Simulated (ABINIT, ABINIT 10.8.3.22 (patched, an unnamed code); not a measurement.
**CsCaH3 (Pm-3m): one start, several treatments of the self-energy**

Aim: compare treatments of exchange, screening and correlation for the gap of CsCaH3 (Pm-3m).

Main program and level: ABINIT 10.8.3.22 (patched build); LDA and many-body steps on it, plane waves.

This is a report of a sequence of runs, with most program output left out.

## Step 1: Set-up

The structure is cubic, space group Pm-3m (No. 221). The conventional cell has a = 4.621 Å, b = 4.621 Å, c = 4.621 Å, α = 90.00°, β = 90.00°, γ = 90.00°. Nearest to Cs lie 12 H at 3.27 Å. Ca has 6 H at 2.31 Å nearest. H has 2 Ca at 2.31 Å and 8 H at 3.27 Å and 4 Cs at 3.27 Å nearest. Farther neighbours are not listed.

As a file:

```cif
data_structure
_symmetry_space_group_name_H-M 'P 1'
_symmetry_Int_Tables_number 1
_cell_length_a 4.6212
_cell_length_b 4.6212
_cell_length_c 4.6212
_cell_angle_alpha 90.000
_cell_angle_beta 90.000
_cell_angle_gamma 90.000
_cell_volume 98.69
loop_
_atom_site_label
_atom_site_type_symbol
_atom_site_fract_x
_atom_site_fract_y
_atom_site_fract_z
_atom_site_occupancy
Cs1 Cs 0.00000 0.00000 0.00000 1
Ca2 Ca 0.50000 0.50000 0.50000 1
H3 H 0.50000 0.00000 0.50000 1
H4 H 0.00000 0.50000 0.50000 1
H5 H 0.50000 0.50000 0.00000 1
```

The cell and positions are those that the Materials Project relaxed with its own functionals (PBE, PBE+U or r2SCAN), kept fixed. Spin-orbit coupling is left out unless a step names it.

## Step 2: Empty states on the mesh, 2×2×2 mesh, 187 bands

This step: ABINIT 10.8.3.22 (patched build); DFT, LDA, plane waves, norm-conserving pseudopotentials.

The sums over transitions need many empty states on a uniform mesh; this step solves for them.

The input, run.abi:

```
acell 3*1.0 Angstrom
rprim 
  4.621186000000 0.000000000000 0.000000000000
  0.000000000000 4.621186000000 0.000000000000
  0.000000000000 0.000000000000 4.621186000000
ntypat 3
znucl 55 20 1
natom 5
typat 1 2 3 3 3
xred 
  0.000000000000 0.000000000000 0.000000000000
  0.500000000000 0.500000000000 0.500000000000
  0.500000000000 0.000000000000 0.500000000000
  0.000000000000 0.500000000000 0.500000000000
  0.500000000000 0.500000000000 0.000000000000
pp_dirpath "pseudos"
pseudos "Cs.upf, Ca.upf, H.upf"
ecut 31
ngkpt 2 2 2
nshiftk 1
shiftk 0 0 0
kptopt 1
chksymbreak 0
iscf -2
irdden 1
istwfk *1
nband 187
nbdbuf 16
tolwfr 1e-09
nstep 60
prtvol 0
indata_prefix "in"
outdata_prefix "out"
tmpdata_prefix "tmp"
```

Launch:

```sh
$ abinit run.abi > log
```

It took 2.3 min on 1 MPI rank of Arm Neoverse V1, shared host; peak memory 0.15 GiB.

Numbers from this step:

* gap: 2.810 eV
* k of the valence top: 0.5, 0.5, 0
* k of the conduction bottom: 0.5, 0.5, 0
* least direct gap: 2.810 eV
* k points computed: 4
* lowest point of the top converged band, above the valence top: 70.3599 eV

On this mesh the gap is 2.810 eV.

The density comes from a self-consistent run that is not shown.

## Step 3: Screening, 2×2×2 mesh, 76 bands, screening to 114.3 eV

The RPA dielectric matrix is built and inverted for each q.

This step: RPA screening on LDA, plane waves, norm-conserving pseudopotentials.

run.abi: that of step 2 with these lines changed.

```diff
@@ -23,10 +23,11 @@
 chksymbreak 0
-iscf -2
-irdden 1
 istwfk *1
-nband 187
-nbdbuf 16
-tolwfr 1e-09
-nstep 60
-prtvol 0
+occopt 1
+irdwfk 1
+optdriver 3
+nband 76
+ecuteps 4.2
+inclvkb 2
+awtr 1
+symchi 1
 indata_prefix "in"
```

Launch:

```sh
$ abinit run.abi > log
```

It took 17 s on 1 MPI rank; peak memory 0.27 GiB.

This step gave:

| Item | Value |
| --- | --- |
| ε∞ with local fields, on this mesh, along the program's q direction | 4.335 |
| the same without local fields | 4.892 |
| plasma frequency | 17.53 eV |
| plane waves in the screening matrix | 257 |

Local fields lower ε∞ by 11 %. On a Γ-centred mesh this coarse the value itself is usually too large, while a short band sum pulls it down.

## Step 4: G0W0, Godby-Needs plasmon pole

The self-energy is evaluated for the states that the input lists, and the levels follow from it, in one-shot runs by the linearised quasiparticle equation.

This step: G0W0 on LDA, plane waves, norm-conserving pseudopotentials.

run.abi: that of step 3 with these lines changed.

```diff
@@ -26,8 +26,17 @@
 irdwfk 1
-optdriver 3
+optdriver 4
 nband 76
+gwcalctyp 0
+ecutsigx 31
+symsigma 1
+nkptgw 2
+kptgw 
+  0.5000000000 0.5000000000 0.0000000000
+  0.0000000000 0.0000000000 0.0000000000
+bdgw 
+  10 14
+  10 14
 ecuteps 4.2
-inclvkb 2
-awtr 1
-symchi 1
+irdscr 1
+ppmodel 1
 indata_prefix "in"
```

Launch:

```sh
$ abinit run.abi > log
```

The job ended after 16 s (1 MPI rank; peak memory 0.26 GiB).

Numbers from this step:

```
G0W0 gap on the points computed              : 5.088 eV
starting gap on the mesh                     : 2.810 eV
k of the valence top                         : 0.5, 0.5, 0
k of the conduction bottom                   : 0.5, 0.5, 0
Z at the valence top                         : 0.781
Z at the conduction bottom                   : 0.82
least direct G0W0 gap on the computed points : 5.088 eV
```

The gap on the mesh goes from 2.81 eV to 5.09 eV, a correction of +2.28 eV.

## Step 5: G0W0, von der Linden-Horsch plasmon pole

run.abi: that of step 4 with these lines changed.

```diff
@@ -40,3 +40,3 @@
 irdscr 1
-ppmodel 1
+ppmodel 3
 indata_prefix "in"
```

Launch:

```sh
$ abinit run.abi > log
```

It took 7.6 s on 1 MPI rank; peak memory 0.25 GiB.

Numbers from this step:

```yaml
g0w0_gap_on_the_points_computed: 5.28 eV
starting_gap_on_the_mesh: 2.810 eV
k_of_the_valence_top: 0.5, 0.5, 0
k_of_the_conduction_bottom: 0.5, 0.5, 0
z_at_the_valence_top: 0.84
z_at_the_conduction_bottom: 0.865
least_direct_g0w0_gap_on_the_computed_points: 5.28 eV
```

Against G0W0 in ABINIT (2×2×2 mesh, 76 bands, screening to 114.3 eV, Godby-Needs plasmon pole), the gap moves by +0.192 eV.

## Step 6: G0W0, Engel-Farid plasmon pole

run.abi: that of step 5 with these lines changed.

```diff
@@ -40,3 +40,3 @@
 irdscr 1
-ppmodel 3
+ppmodel 4
 indata_prefix "in"
```

Launch:

```sh
$ abinit run.abi > log
```

Run time: 7.5 s. Hardware: 1 MPI rank; peak memory 0.25 GiB.

Numbers from this step:

```
G0W0 gap on the points computed              : 5.127 eV
starting gap on the mesh                     : 2.810 eV
k of the valence top                         : 0.5, 0.5, 0
k of the conduction bottom                   : 0.5, 0.5, 0
least direct G0W0 gap on the computed points : 5.127 eV
```

Against G0W0 in ABINIT (2×2×2 mesh, 76 bands, screening to 114.3 eV, Godby-Needs plasmon pole), the gap moves by +0.039 eV.

## Step 7: One-shot COHSEX

This step: one-shot COHSEX on LDA, plane waves, norm-conserving pseudopotentials.

run.abi: that of step 6 with these lines changed.

```diff
@@ -28,3 +28,3 @@
 nband 76
-gwcalctyp 0
+gwcalctyp 7
 ecutsigx 31
@@ -40,3 +40,2 @@
 irdscr 1
-ppmodel 4
 indata_prefix "in"
```

Launch:

```sh
$ abinit run.abi > log
```

It took 4 s on 1 MPI rank; peak memory 0.21 GiB.

Numbers from this step:

```
quasiparticle gap on the points computed              : 6.041 eV
starting gap on the mesh                              : 2.810 eV
k of the valence top                                  : 0.5, 0.5, 0
k of the conduction bottom                            : 0.5, 0.5, 0
least direct quasiparticle gap on the computed points : 6.041 eV
```

Against G0W0 in ABINIT (2×2×2 mesh, 76 bands, screening to 114.3 eV, Godby-Needs plasmon pole), the gap moves by +0.953 eV.

## Step 8: One-shot Hartree-Fock

This step: one-shot Hartree-Fock on LDA, plane waves, norm-conserving pseudopotentials.

run.abi: that of step 7 with these lines changed.

```diff
@@ -27,4 +27,4 @@
 optdriver 4
-nband 76
-gwcalctyp 7
+nband 15
+gwcalctyp 5
 ecutsigx 31
@@ -38,4 +38,4 @@
   10 14
-ecuteps 4.2
-irdscr 1
+ixc_sigma 40
+fftgw 31
 indata_prefix "in"
```

Launch:

```sh
$ abinit run.abi > log
```

Run time: 3.6 s. Hardware: 1 MPI rank; peak memory 0.19 GiB.

This step gave:

- quasiparticle gap on the points computed: 11.10 eV
- starting gap on the mesh: 2.810 eV
- k of the valence top: 0.5, 0.5, 0
- k of the conduction bottom: 0.5, 0.5, 0
- least direct quasiparticle gap on the computed points: 11.10 eV

Against G0W0 in ABINIT (2×2×2 mesh, 76 bands, screening to 114.3 eV, Godby-Needs plasmon pole), the gap moves by +6.014 eV.

## Step 9: Screening, 2×2×2 mesh, 76 bands, screening to 114.3 eV

This step: RPA screening on LDA, plane waves, norm-conserving pseudopotentials.

run.abi: that of step 8 with these lines changed.

```diff
@@ -26,16 +26,14 @@
 irdwfk 1
-optdriver 4
-nband 15
-gwcalctyp 5
-ecutsigx 31
-symsigma 1
-nkptgw 2
-kptgw 
-  0.5000000000 0.5000000000 0.0000000000
-  0.0000000000 0.0000000000 0.0000000000
-bdgw 
-  10 14
-  10 14
-ixc_sigma 40
-fftgw 31
+optdriver 3
+nband 76
+ecuteps 4.2
+inclvkb 2
+awtr 1
+symchi 1
+gwcalctyp 2
+nfreqre 16
+freqremax 40 eV
+nfreqim 8
+spmeth 1
+nomegasf 120
 indata_prefix "in"
```

Launch:

```sh
$ abinit run.abi > log
```

It took 23 s on 1 MPI rank; peak memory 0.41 GiB.

Numbers from this step:

* ε∞ with local fields, on this mesh, along the program's q direction: 4.350
* the same without local fields: 4.911
* plasma frequency: 17.53 eV
* plane waves in the screening matrix: 257

## Step 10: G0W0, contour deformation

This step: G0W0 on LDA, plane waves, norm-conserving pseudopotentials.

run.abi: that of step 9 with these lines changed.

```diff
@@ -26,14 +26,16 @@
 irdwfk 1
-optdriver 3
+optdriver 4
 nband 76
+gwcalctyp 2
+ecutsigx 31
+symsigma 1
+nkptgw 2
+kptgw 
+  0.5000000000 0.5000000000 0.0000000000
+  0.0000000000 0.0000000000 0.0000000000
+bdgw 
+  10 14
+  10 14
 ecuteps 4.2
-inclvkb 2
-awtr 1
-symchi 1
-gwcalctyp 2
-nfreqre 16
-freqremax 40 eV
-nfreqim 8
-spmeth 1
-nomegasf 120
+irdscr 1
 indata_prefix "in"
```

Launch:

```sh
$ abinit run.abi > log
```

Wall time 10 s (1 MPI rank); peak memory 0.35 GiB.

Numbers from this step:

```yaml
g0w0_gap_on_the_points_computed: 4.943 eV
starting_gap_on_the_mesh: 2.810 eV
k_of_the_valence_top: 0.5, 0.5, 0
k_of_the_conduction_bottom: 0.5, 0.5, 0
least_direct_g0w0_gap_on_the_computed_points: 4.943 eV
```

Against G0W0 in ABINIT (2×2×2 mesh, 76 bands, screening to 114.3 eV, Godby-Needs plasmon pole), the gap moves by −0.145 eV.

## Step 11: The runs together

Times are wall times on 1 MPI rank of Arm Neoverse V1, shared host, good to a factor of about two. A run's time includes the screening step that it read.

| run | mesh | bands | screening cutoff (eV) | DFT gap (eV) | gap on the mesh (eV) | direct (eV) | ε∞ used | time |
| --- | --- | --- | --- | --- | --- | --- | --- | --- |
| G0W0, Godby-Needs plasmon pole | 2×2×2 | 76 | 114.3 | 2.810 | 5.088 | 5.088 | 4.33 | 33 s |
| G0W0, von der Linden-Horsch plasmon pole | 2×2×2 | 76 | 114.3 | 2.810 | 5.280 | 5.280 | 4.33 | 25 s |
| G0W0, Engel-Farid plasmon pole | 2×2×2 | 76 | 114.3 | 2.810 | 5.127 | 5.127 | 4.33 | 25 s |
| one-shot COHSEX | 2×2×2 | 76 | 114.3 | 2.810 | 6.041 | 6.041 | 4.33 | 21 s |
| one-shot Hartree-Fock | 2×2×2 | - | - | 2.810 | 11.102 | 11.102 | - | 3.6 s |
| G0W0, contour deformation | 2×2×2 | 76 | 114.3 | 2.810 | 4.943 | 4.943 | 4.35 | 34 s |

## Step 12: Summary of results

```yaml
g0w0_godby_needs_plasmon_pole: 5.088 eV
g0w0_von_der_linden_horsch_plasmon_pole: 5.280 eV
g0w0_engel_farid_plasmon_pole: 5.127 eV
one_shot_cohsex: 6.041 eV
one_shot_hartree_fock: 11.102 eV
g0w0_contour_deformation: 4.943 eV
known_limits: not at the basis limit; no spin-orbit coupling; coarse k mesh
```

**Reading.** G0W0, von der Linden-Horsch plasmon pole: +0.192 eV against G0W0, Godby-Needs plasmon pole. G0W0, Engel-Farid plasmon pole: +0.039 eV against G0W0, Godby-Needs plasmon pole. One-shot COHSEX: +0.953 eV against G0W0, Godby-Needs plasmon pole. One-shot Hartree-Fock: +6.014 eV against G0W0, Godby-Needs plasmon pole. G0W0, contour deformation: −0.145 eV against G0W0, Godby-Needs plasmon pole. Bare exchange alone opens the gap to 11.10 eV; against G0W0, correlation takes back 6.01 eV. Static COHSEX lies above G0W0: it lacks the factor Z and overstates the Coulomb hole of the filled states. Bands and cutoff are finite, so the gap is not at the basis limit. The miss can reach some tenths of an eV and take either sign; the mesh is an error of its own. In the G0W0 runs levels were corrected at 2 k points alone, so a gap called «on the mesh» is the least over those, and an edge elsewhere would be missed. The 2×2×2 mesh is coarse for this cell, which bears on the long-range parts of exchange and screening. This is the ideal cubic cell; many perovskites, halides above all, are cubic only on average, and local tilts or off-centring can widen the gap. The many-body steps are scalar-relativistic: spin-orbit coupling is not in them.

[Paths, hosts, dates, memory and timing lines, banners, echoed tables and standing remarks are left out of the program output.]

[Logs are printed without paths, hosts, clocks, repeated set-up lines and the standing remarks that a program may print on its own settings, such as how far it seeks lower states.]

[Runs of the session that timed out or met a known fault of the program may be left out.]

[Hosts, paths, dates, database ids (printed as entryN), source tags and the programs' standing remarks are cut or masked in the printed files.]

[G0W0 gaps are taken among the corrected bands and points alone; a level outside them can change the order at an edge.]

[Where the unnamed code stands beside ABINIT at settings called matched, ABINIT's density can come from a denser mesh and the files from another edition; pairs whose starting gaps differed by over 0.03 eV were left out, so agreement reads better than it is.]
